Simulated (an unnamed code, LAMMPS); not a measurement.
# Glassy 76SiO2-24K2O (mol %) (114 atoms): a short ab initio trajectory

How do the atoms of glassy 76SiO2-24K2O (mol %) (114 atoms) move, and what local order do they keep?

Calculated with the unnamed code; Kohn-Sham DFT, PBE, PAW (set soft_2), plane waves.

### Step 1. The structure

The cell holds 114 atoms: 29 Si, 18 K and 67 O. Its edges and angles: a = 12.227 Å, b = 12.227 Å, c = 12.227 Å, α = 90.0°, β = 90.0°, γ = 90.0°. 114 atoms (29 Si, 18 K, 67 O) placed at random at 2.38 g/cm³, melted at 4000 K for 10 ps at fixed volume with the Morse and Coulomb pair potential with partial charges (Pedone, Malavasi, Menziani, Cormack and Segre, J. Phys. Chem. B 110, 11780 (2006)). Quenched from 4000 K to 300 K at 25 K/ps and fixed volume, held 10 ps at zero pressure, then minimised at fixed cell.

What the set-up can't give: The quench rate of 25 K/ps is orders of magnitude faster than experiment, which tends to freeze in extra defects. The network of bonds at the start is that of the classical potential that made the cell. Only the Γ point is sampled, in a cell whose shortest periodic width is 12 Å.

### Step 2. The classical run that made the cell

A classical potential makes the cell.

This step: classical MD, Morse and Coulomb pair potential with partial charges (Pedone, Malavasi, Menziani, Cormack and Segre, J. Phys. Chem. B 110, 11780 (2006)) (LAMMPS 22 Jul 2025 - Update 4).

Contents of in.lmp:

```
# melt-quench of Si29K18O67
units metal
atom_style charge
boundary p p p
region box block 0 12.1840 0 12.1840 0 12.1840
create_box 3 box
mass 1 28.0850   # Si
mass 2 39.0983   # K
mass 3 15.9990   # O
create_atoms 1 random 29 146026 NULL overlap 1.5 maxtry 2000
create_atoms 2 random 18 146033 NULL overlap 1.5 maxtry 2000
create_atoms 3 random 67 146040 NULL overlap 1.5 maxtry 2000
pair_style hybrid/overlay pedone 5.5 coul/long 8.0
pair_coeff * * coul/long
pair_coeff 1 3 pedone 0.340554 2.006700 2.100000 1   # Si-O
pair_coeff 2 3 pedone 0.011612 2.062605 3.305308 5   # K-O
pair_coeff 3 3 pedone 0.042395 1.379316 3.618701 22   # O-O
set type 1 charge 2.4
set type 2 charge 0.6
set type 3 charge -1.2
kspace_style pppm 1.0e-4
neigh_modify delay 0 every 1 check yes
thermo_style custom step time temp pe press density
thermo_modify norm yes
timestep 0.002
thermo 100
min_style cg
minimize 1e-4 1e-4 200 2000
reset_timestep 0
velocity all create 4000 146027 mom yes dist gaussian
fix lim all nve/limit 0.05
fix lan all langevin 4000 4000 0.2 146028 zero yes
thermo 500
run 1000 post no
# [... 10 lines left out ...]
thermo 1666
fix md all npt temp 300 300 0.2 iso 0 0 2
run 5000 post no
unfix md
thermo 100
min_style cg
minimize 0 1e-3 2000 20000
write_dump all custom glass.dump id type xs ys zs modify sort id
```

Launch:

```bash
$ lmp -in in.lmp -log none -nocite
```

Numbers of over 12 decimals in the logs are rounded to 6 here.

The log of the run:

```text
LAMMPS (22 Jul 2025 - Update 4)
Created orthogonal box = (0 0 0) to (12.184 12.184 12.184)
Created 29 atoms
Created 18 atoms
Created 67 atoms
PPPM initialization ...
  G vector (1/distance) = 0.37202147
  grid = 12 12 12
  estimated relative force accuracy = 8.4492546e-05
   Step          Time           Temp          PotEng         Press         Density
         0   0              0             -1.642219       593895.71      2.3779747
        83   0.166          0             -14.088172      8808.3942      2.3779747
83 steps with 114 atoms
Minimization stats:
  Stopping criterion = energy tolerance
[... 37 lines left out ...]
     84966   169.932        312.94711     -14.316511     -5510.2272      2.3364435
     85000   170            274.86196     -14.310691      2245.9142      2.353189
5000 steps with 114 atoms
   Step          Time           Temp          PotEng         Press         Density
     85000   170            274.86196     -14.310691      2246.3223      2.353189
     85023   170.046        274.86196     -14.349842     -578.27087      2.353189
23 steps with 114 atoms
Minimization stats:
  Stopping criterion = linesearch alpha is zero
  Energy initial, next-to-last, final =
     -14.3106905968926  -14.3498419465374  -14.3498419465374
  Force two-norm initial, final = 13.989866 0.54071398
  Iterations, force evaluations = 23 77
```

### Step 3. Dynamics at 300 K

A Nosé–Hoover thermostat steers the temperature while disturbing the dynamics little. The time step is 1.0 fs.

Contents of input.yaml:

```yaml
crystal:
  lattice:
    - [12.22663, 0.0, 0.0]
    - [0.0, 12.22663, 0.0]
    - [0.0, 0.0, 12.22663]
  atoms:
    - { symbol: Si, position: [0.78267, 0.99483, 0.80295] }
    - { symbol: Si, position: [0.23078, 0.9422, 0.47782] }
    - { symbol: Si, position: [0.32751, 0.01664, 0.25652] }
    - { symbol: Si, position: [0.22619, 0.55986, 0.87544] }
    - { symbol: Si, position: [0.904, 0.89157, 0.00467] }
    - { symbol: Si, position: [0.72258, 0.23402, 0.76558] }
    - { symbol: Si, position: [0.87861, 0.43388, 0.00428] }
    - { symbol: Si, position: [0.1395, 0.42004, 0.33425] }
    - { symbol: Si, position: [0.07123, 0.26309, 0.51271] }
    - { symbol: Si, position: [0.00799, 0.04584, 0.39064] }
    - { symbol: Si, position: [0.58388, 0.25372, 0.56535] }
    - { symbol: Si, position: [0.66817, 0.89954, 0.11319] }
    - { symbol: Si, position: [0.14588, 0.08695, 0.67196] }
    - { symbol: Si, position: [0.04021, 0.56245, 0.71461] }
    - { symbol: Si, position: [0.55282, 0.89406, 0.88926] }
    - { symbol: Si, position: [0.91065, 0.67013, 0.90798] }
    - { symbol: Si, position: [0.66882, 0.51717, 0.28928] }
    - { symbol: Si, position: [0.71699, 0.27581, 0.35071] }
    - { symbol: Si, position: [0.64401, 0.3454, 0.98417] }
    - { symbol: Si, position: [0.18167, 0.21656, 0.1695] }
    - { symbol: Si, position: [0.87721, 0.38416, 0.62247] }
    - { symbol: Si, position: [0.7423, 0.57441, 0.52355] }
    - { symbol: Si, position: [0.96168, 0.0923, 0.14213] }
    - { symbol: Si, position: [0.54224, 0.50269, 0.64817] }
    - { symbol: Si, position: [0.96632, 0.71196, 0.52405] }
    - { symbol: Si, position: [0.71018, 0.14916, 0.13891] }
    - { symbol: Si, position: [0.44835, 0.41698, 0.86053] }
    - { symbol: Si, position: [0.92677, 0.95572, 0.60056] }
    - { symbol: Si, position: [0.89702, 0.41833, 0.25589] }
    - { symbol: K, position: [0.46651, 0.74271, 0.25792] }
    - { symbol: K, position: [0.57498, 0.01409, 0.38503] }
    - { symbol: K, position: [0.35152, 0.80684, 0.99963] }
    - { symbol: K, position: [0.32597, 0.45636, 0.11178] }
    - { symbol: K, position: [0.06121, 0.61233, 0.14621] }
    - { symbol: K, position: [0.4302, 0.27081, 0.31741] }
    - { symbol: K, position: [0.36414, 0.73728, 0.68634] }
    - { symbol: K, position: [0.81831, 0.74318, 0.27931] }
    - { symbol: K, position: [0.41206, 0.10702, 0.72912] }
    - { symbol: K, position: [0.12004, 0.84344, 0.78208] }
    - { symbol: K, position: [0.24964, 0.60566, 0.51372] }
    - { symbol: K, position: [0.18371, 0.75334, 0.30705] }
    - { symbol: K, position: [0.31646, 0.3476, 0.61495] }
    - { symbol: K, position: [0.12914, 0.29452, 0.89614] }
    - { symbol: K, position: [0.45117, 0.16233, 0.01455] }
    - { symbol: K, position: [0.6911, 0.77024, 0.69657] }
    - { symbol: K, position: [0.25971, 0.03717, 0.98286] }
    - { symbol: K, position: [0.6149, 0.62914, 0.96122] }
    - { symbol: O, position: [0.53198, 0.48169, 0.77797] }
    - { symbol: O, position: [0.96464, 0.04964, 0.26944] }
    - { symbol: O, position: [0.69417, 0.17763, 0.26722] }
    - { symbol: O, position: [0.7966, 0.70526, 0.86721] }
    - { symbol: O, position: [0.15645, 0.52267, 0.76049] }
    - { symbol: O, position: [0.04293, 0.6326, 0.59994] }
    - { symbol: O, position: [0.13398, 0.20759, 0.61531] }
    - { symbol: O, position: [0.139, 0.36215, 0.45674] }
    - { symbol: O, position: [0.45878, 0.97953, 0.90173] }
    - { symbol: O, position: [0.56842, 0.38294, 0.5927] }
    - { symbol: O, position: [0.66774, 0.0328, 0.10356] }
    - { symbol: O, position: [0.98943, 0.64333, 0.80519] }
    - { symbol: O, position: [0.96387, 0.831, 0.58348] }
    - { symbol: O, position: [0.23209, 0.11117, 0.23483] }
    - { symbol: O, position: [0.21358, 0.5198, 0.31692] }
    - { symbol: O, position: [0.95681, 0.30587, 0.55539] }
    - { symbol: O, position: [0.41245, 0.30838, 0.80788] }
    - { symbol: O, position: [0.802, 0.5122, 0.25907] }
    - { symbol: O, position: [0.11067, 0.96566, 0.4157] }
    - { symbol: O, position: [0.74164, 0.42737, 0.00799] }
    - { symbol: O, position: [0.91485, 0.00921, 0.48012] }
    - { symbol: O, position: [0.24205, 0.68602, 0.86329] }
    - { symbol: O, position: [0.64909, 0.57634, 0.61618] }
    - { symbol: O, position: [0.25896, 0.24478, 0.07353] }
    - { symbol: O, position: [0.83575, 0.6669, 0.53457] }
    - { symbol: O, position: [0.47673, 0.20421, 0.52125] }
    - { symbol: O, position: [0.18374, 0.08212, 0.78993] }
    - { symbol: O, position: [0.78285, 0.12474, 0.80302] }
    - { symbol: O, position: [0.52235, 0.39657, 0.97301] }
    - { symbol: O, position: [0.66629, 0.28939, 0.86752] }
    - { symbol: O, position: [0.79618, 0.31722, 0.69692] }
    [... 30 atom lines left out ...]
    - { symbol: O, position: [0.59152, 0.85633, 0.01537] }
    - { symbol: O, position: [0.24589, 0.82144, 0.511] }
    - { symbol: O, position: [0.64502, 0.38547, 0.31512] }
    - { symbol: O, position: [0.66268, 0.95117, 0.83327] }
    - { symbol: O, position: [0.34453, 0.49547, 0.88056] }
    - { symbol: O, position: [0.59296, 0.56813, 0.20642] }
kpoints:
  mp_grid: { grid: [1, 1, 1] }
hamiltonian:
  xc: pbe
scf:
  occupations: { method: fixed }
output:
  forces: true
  stress: true
md:
  timestep: 1.0
  n_steps: 117
  ensemble: nvt_nose_hoover
  temperature: 300
  initial_velocities: maxwell_boltzmann
  seed: 4614
```

Launch:

```bash
$ dft run input.yaml --threads 4 --pin off --max-ram 8192MiB --backend cpu --events-out ev --progress --plain --runs-dir out
```

The log of the run:

```text
Warning: md: disabling space-group detection — thermal motion breaks the input geometry's symmetry, so no spatial operation reduces the k-mesh or symmetrises the density; time reversal is kept, so that k and −k are solved as one point where they differ and the mesh holds both, and exact exchange and, on two spinor components, a DFT+U term hold to it where the run has them: [...]
Warning: output.stress: scf.convergence.dr2_threshold = 1e-7 eV (the SCF's general default) is looser than the 1.08e-8 eV advised for a printed stress (1e-10 eV for each atom of the cell: 114, of which 108 are counted). What an SCF threshold leaves in a stress goes as its square root, and in the free energy as the threshold itself, and one threshold admits the most on a small cell: [...]
Engine: dft, aarch64-unknown-linux-gnu
Pseudopotentials: kind: paw
Pseudopotential: Si, paw, valence charge 4, recommended cutoff 420 eV (normal), Si.paw
Pseudopotential: K, paw, valence charge 9, recommended cutoff 420 eV (normal), K.paw
Pseudopotential: O, paw, valence charge 6, recommended cutoff 420 eV (normal), O.paw
[... 5 lines on functional and potentials left out ...]
Crystal: 114 atoms, lattice volume = 1827.765 Å³
Basis set: ecut = 420 eV, 35729 PW (Γ), exchange–correlation on 180×180×180 points (8 copies of the dense FFT grid, shifted against one another)
Bands: 454, of which v1, the nominal top of the filled ones, is band 340 counted from 1 (339 counted from 0)
Symmetry: 1 space group operations
k-points: 1
[... 7 lines on functional and potentials left out ...]
Initial density: superposition of atomic densities (neutral atoms: chi_scale 0, normalization atom), corrected by the library's trained network
Initial wavefunctions: pseudopotential atomic-orbital guess
Functional: x = pbe(κ = 0.804, μ = 0.219515), c = pbe(β = 0.066725)
SCF iter   1: F=—  HF=-84254.166931 eV  |F-HF|=—  |Δ(HF+E_count)|=         —  Δρ=1.87e-3  dr2=1.12e-1  ethr=1.77e-3  ⟨swp⟩=5.0  Hψ=1584  notcnv=0  defer=112
preconditioner: auto → Resta (q_TF=auto, 2.314 Å⁻¹)  ε∞=2.9  [insulator: Δε(μ)=2.660 eV  Ē_g=16.122 eV  n_scr=388 (ndim 8)  ℏωp=22.0 eV  f_vac=0.182  ε∞_Penn≈2.9]
SCF iter   2: F=—  HF=-84254.163638 eV  |F-HF|=—  |Δ(HF+E_count)|=   3.29e-3  Δρ=1.04e-3  dr2=2.92e-2  ethr=1.64e-5  ⟨swp⟩=3.0  Hψ=733  notcnv=0  defer=112
SCF iter   3: F=—  HF=-84254.165928 eV  |F-HF|=—  |Δ(HF+E_count)|=   2.29e-3  Δρ=5.45e-4  dr2=9.37e-3  ethr=4.29e-6  ⟨swp⟩=3.0  Hψ=616  notcnv=0  defer=104
automatic band count: iteration 3 solves 446 bands in place of 454: the levels show a gap, and the empty bands left out lie too high to hold charge; the band table lists the bands solved (type scf.n_extra_bands for more)
SCF iter   4: F=—  HF=-84254.165441 eV  |F-HF|=—  |Δ(HF+E_count)|=   4.87e-4  Δρ=1.77e-4  dr2=8.13e-4  ethr=1.38e-6  ⟨swp⟩=3.0  Hψ=619  notcnv=0  defer=104
SCF iter   5: F=—  HF=-84254.165564 eV  |F-HF|=—  |Δ(HF+E_count)|=   1.23e-4  Δρ=1.09e-4  dr2=2.01e-4  ethr=1.20e-7  ⟨swp⟩=2.0  Hψ=625  notcnv=0  defer=104
SCF iter   6: F=—  HF=-84254.165596 eV  |F-HF|=—  |Δ(HF+E_count)|=   3.17e-5  Δρ=3.07e-5  dr2=1.83e-5  ethr=2.96e-8  ⟨swp⟩=2.0  Hψ=647  notcnv=0  defer=104
SCF iter   7: F=—  HF=-84254.169760 eV  |F-HF|=—  |Δ(HF+E_count)|=   4.16e-3  Δρ=1.46e-5  dr2=3.93e-6  ethr=2.69e-9  ⟨swp⟩=2.0  Hψ=780  notcnv=0  defer=104
SCF iter   8: F=—  HF=-84254.169760 eV  |F-HF|=—  |Δ(HF+E_count)|=   3.82e-7  Δρ=7.02e-6  dr2=8.99e-7  ethr=5.78e-10  ⟨swp⟩=2.0  Hψ=618  notcnv=0  defer=104
SCF iter   9: F=-84254.169760 eV  HF=-84254.169760 eV  |F-HF|=4.66e-8  |Δ(HF+E_count)|=   2.04e-7  Δρ=1.69e-6  dr2=7.40e-8  ethr=1.47e-11  ⟨swp⟩=3.0  Hψ=1434  notcnv=0
SCF 1 converged in 9 iterations: F = -84254.169760 eV  dr2 = 7.40e-8
  greatest PAW one-centre occupation: 0.988 electrons in one spin orbital (limit 2), on the K atom at site 44 (counted from 0), in its partial waves of l = 0
md step     0: t =     0.00 fs  T =   300.0 K  F+E_penalty+E_count = -84254.16975951 eV  E_kin = 4.381914 eV  conserved = -84249.78784554 eV  P_inst = 5.7467 GPa  (9 SCF iters)
[... from here on, the SCF cycles and remarks between the steps are left out ...]
md step     1: t =     1.00 fs  T =   296.0 K  F+E_penalty+E_count = -84254.11085398 eV  E_kin = 4.323628 eV  conserved = -84249.78722746 eV  P_inst = 5.7498 GPa  (8 SCF iters)
md step     2: t =     2.00 fs  T =   296.8 K  F+E_penalty+E_count = -84254.12224850 eV  E_kin = 4.335245 eV  conserved = -84249.78701665 eV  P_inst = 5.6771 GPa  (8 SCF iters)
md step     3: t =     3.00 fs  T =   302.6 K  F+E_penalty+E_count = -84254.20718804 eV  E_kin = 4.419981 eV  conserved = -84249.78723820 eV  P_inst = 5.5296 GPa  (8 SCF iters)
md step     4: t =     4.00 fs  T =   313.2 K  F+E_penalty+E_count = -84254.36191973 eV  E_kin = 4.574117 eV  conserved = -84249.78784407 eV  P_inst = 5.3108 GPa  (8 SCF iters)
md step     5: t =     5.00 fs  T =   327.8 K  F+E_penalty+E_count = -84254.57639816 eV  E_kin = 4.787662 eV  conserved = -84249.78874484 eV  P_inst = 5.0261 GPa  (4 SCF iters)
md step     6: t =     6.00 fs  T =   345.4 K  F+E_penalty+E_count = -84254.83563332 eV  E_kin = 5.045671 eV  conserved = -84249.78984385 eV  P_inst = 4.6828 GPa  (4 SCF iters)
[...]
md step    10: t =    10.00 fs  T =   420.1 K  F+E_penalty+E_count = -84255.93384244 eV  E_kin = 6.136226 eV  conserved = -84249.79440129 eV  P_inst = 2.9145 GPa  (8 SCF iters)
md step    11: t =    11.00 fs  T =   433.1 K  F+E_penalty+E_count = -84256.12648305 eV  E_kin = 6.326230 eV  conserved = -84249.79513386 eV  P_inst = 2.4273 GPa  (4 SCF iters)
md step    12: t =    12.00 fs  T =   441.7 K  F+E_penalty+E_count = -84256.25544201 eV  E_kin = 6.452268 eV  conserved = -84249.79553659 eV  P_inst = 1.9433 GPa  (4 SCF iters)
md step    13: t =    13.00 fs  T =   445.5 K  F+E_penalty+E_count = -84256.31311933 eV  E_kin = 6.506757 eV  conserved = -84249.79555888 eV  P_inst = 1.4717 GPa  (3 SCF iters)
md step    14: t =    14.00 fs  T =   444.2 K  F+E_penalty+E_count = -84256.29804423 eV  E_kin = 6.488250 eV  conserved = -84249.79518479 eV  P_inst = 1.0204 GPa  (4 SCF iters)
md step    15: t =    15.00 fs  T =   438.3 K  F+E_penalty+E_count = -84256.21512488 eV  E_kin = 6.401674 eV  conserved = -84249.79444505 eV  P_inst = 0.5957 GPa  (3 SCF iters)
md step    16: t =    16.00 fs  T =   428.4 K  F+E_penalty+E_count = -84256.07511925 eV  E_kin = 6.257782 eV  conserved = -84249.79342616 eV  P_inst = 0.2019 GPa  (4 SCF iters)
md step    17: t =    17.00 fs  T =   415.7 K  F+E_penalty+E_count = -84255.89326706 eV  E_kin = 6.071780 eV  conserved = -84249.79226461 eV  P_inst = -0.1580 GPa  (3 SCF iters)
md step    18: t =    18.00 fs  T =   401.3 K  F+E_penalty+E_count = -84255.68717996 eV  E_kin = 5.861225 eV  conserved = -84249.79112599 eV  P_inst = -0.4825 GPa  (4 SCF iters)
md step    19: t =    19.00 fs  T =   386.4 K  F+E_penalty+E_count = -84255.47425058 eV  E_kin = 5.643440 eV  conserved = -84249.79017818 eV  P_inst = -0.7710 GPa  (3 SCF iters)
md step    20: t =    20.00 fs  T =   372.0 K  F+E_penalty+E_count = -84255.26903638 eV  E_kin = 5.432932 eV  conserved = -84249.78955703 eV  P_inst = -1.0237 GPa  (8 SCF iters)
md step    21: t =    21.00 fs  T =   358.7 K  F+E_penalty+E_count = -84255.08116096 eV  E_kin = 5.239318 eV  conserved = -84249.78933128 eV  P_inst = -1.2410 GPa  (4 SCF iters)
md step    22: t =    22.00 fs  T =   346.9 K  F+E_penalty+E_count = -84254.91425500 eV  E_kin = 5.066288 eV  conserved = -84249.78948350 eV  P_inst = -1.4235 GPa  (4 SCF iters)
md step    23: t =    23.00 fs  T =   336.3 K  F+E_penalty+E_count = -84254.76627052 eV  E_kin = 4.911934 eV  conserved = -84249.78990561 eV  P_inst = -1.5718 GPa  (3 SCF iters)
[...]
md step   110: t =   110.00 fs  T =   314.0 K  F+E_penalty+E_count = -84255.24841053 eV  E_kin = 4.586224 eV  conserved = -84249.79143227 eV  P_inst = 0.5487 GPa  (8 SCF iters)
md step   111: t =   111.00 fs  T =   308.5 K  F+E_penalty+E_count = -84255.17676845 eV  E_kin = 4.506313 eV  conserved = -84249.79075031 eV  P_inst = 0.6569 GPa  (4 SCF iters)
md step   112: t =   112.00 fs  T =   305.1 K  F+E_penalty+E_count = -84255.13473233 eV  E_kin = 4.456056 eV  conserved = -84249.79030643 eV  P_inst = 0.7697 GPa  (4 SCF iters)
md step   113: t =   113.00 fs  T =   304.2 K  F+E_penalty+E_count = -84255.12971299 eV  E_kin = 4.442727 eV  conserved = -84249.79017902 eV  P_inst = 0.8834 GPa  (3 SCF iters)
md step   114: t =   114.00 fs  T =   305.9 K  F+E_penalty+E_count = -84255.16415845 eV  E_kin = 4.468680 eV  conserved = -84249.79039064 eV  P_inst = 0.9951 GPa  (4 SCF iters)
md step   115: t =   115.00 fs  T =   310.2 K  F+E_penalty+E_count = -84255.23518290 eV  E_kin = 4.530985 eV  conserved = -84249.79090899 eV  P_inst = 1.1025 GPa  (4 SCF iters)
md step   116: t =   116.00 fs  T =   316.4 K  F+E_penalty+E_count = -84255.33503543 eV  E_kin = 4.621899 eV  conserved = -84249.79165854 eV  P_inst = 1.2044 GPa  (3 SCF iters)
md step   117: t =   117.00 fs  T =   323.8 K  F+E_penalty+E_count = -84255.45231941 eV  E_kin = 4.730079 eV  conserved = -84249.79252798 eV  P_inst = 1.3002 GPa  (8 SCF iters)
SCF converged after 8 iterations
Free energy (F): -84255.452319 eV
Harris-Foulkes:  -84255.452319 eV  (|F-HF|=4.22e-10)
Internal energy: -84255.452319 eV  (E = F + TS)
E sigma→0 (E₀):  -84255.452319 eV
Fermi energy:    3.405455 eV
--- Per-component energies (eV) ---
  E_band       = -3979.783400
  E_kinetic    = 17802.567945
  E_local      = -48255.862601  (includes V_loc(G=0)·N_el)
  E_nonlocal   = 4138.498059
  E_hartree    = 18047.599547
  E_xc         = -9044.319495
  E_vxc        = -10721.415974  (∫ρ·V_xc dr)
  E_paw        = -39581.559356  (= ΣΔE_a)
  E_vpaw       = -3038.944950  (= ΣTr[D̂ρ^β])
  E_aug_tail   = 0.169243  (compensation charges beyond the density's cutoff)
  E_ewald      = -27362.545660
  E_smearing   = -0.000000  (= −TS)
  E_closure    = 0.000000  (closes the sum)
  Σ components = -84255.452319   (vs F -84255.452319, Δ=0.00e0)
--- Forces (eV/Å), atoms counted from 1 ---
  atom   1  Si     0.50916849     0.09148289    -0.97504153
  atom   2  Si    -0.07635852    -1.08783405     0.70801794
  atom   3  Si     0.17512181     0.76409738     1.40797191
  atom   4  Si    -1.92219317    -0.58315897    -1.76396126
  atom   5  Si     2.28719398     0.95885145     0.13809295
  atom   6  Si     2.24001719    -0.68023073    -0.88006667
  atom   7  Si     0.30144165     1.07943634     2.16762276
  atom   8  Si     1.21177735     3.00173694     2.21282708
  atom   9  Si     0.32550084    -1.83804120     0.03855528
  atom  10  Si    -0.57419943     1.02507472    -1.01276386
  atom  11  Si     0.08907033    -2.49065237     0.06104498
  atom  12  Si     0.49213533    -0.86301714     1.83258875
  atom  13  Si    -0.00988710     1.20003569    -1.17869761
  atom  14  Si    -0.12227459    -1.09730361    -2.23013843
[...]
atom 113  O     -0.05745563     1.27102232     0.42524252
  atom 114  O      0.65552562    -0.36411712     0.86156438
  max |Σ_I F_I| component: 3.97e-5 eV/Å
--- Stress (GPa, compression-positive) ---
        1.096136       0.106068      -0.853926
        0.106068       1.664254       0.857095
       -0.853927       0.857096       0.303708
  P = ⅓ Tr σ = 1.0214 GPa (10.214 kbar)
--- MD trajectory: 117 steps, t = 0.0 → 117.0 fs ---
  final state: T = 323.8 K   F+E_penalty+E_count = -84255.45231941 eV   E_kin = 4.730079 eV
  conserved energy: peak-to-peak 8.542e-3 eV (7.493e-5 eV/atom) over 117.0 fs
```

The job ended after 27 min (4 threads of Arm Neoverse V1, shared host; peak memory 2.5 GiB; 1.8 h of CPU time).

In the SCF lines HF is the Harris–Foulkes energy and dr2 the Hartree energy of the density residual, in eV; the loop may stop once dr2 is under the threshold and the program's other checks hold. Hψ counts applications of the Hamiltonian.

The program notes that the SCF threshold is loose for the stress and it switched symmetry off.

(Part 1 of 3 ends here.)

[Logs are printed without paths, hosts, clocks, repeated set-up lines and the standing remarks that a program may print on its own settings, such as how far it seeks lower states.]

[Hosts, paths, dates, database ids (printed as entryN), source tags and the programs' standing remarks are cut or masked in the printed files.]
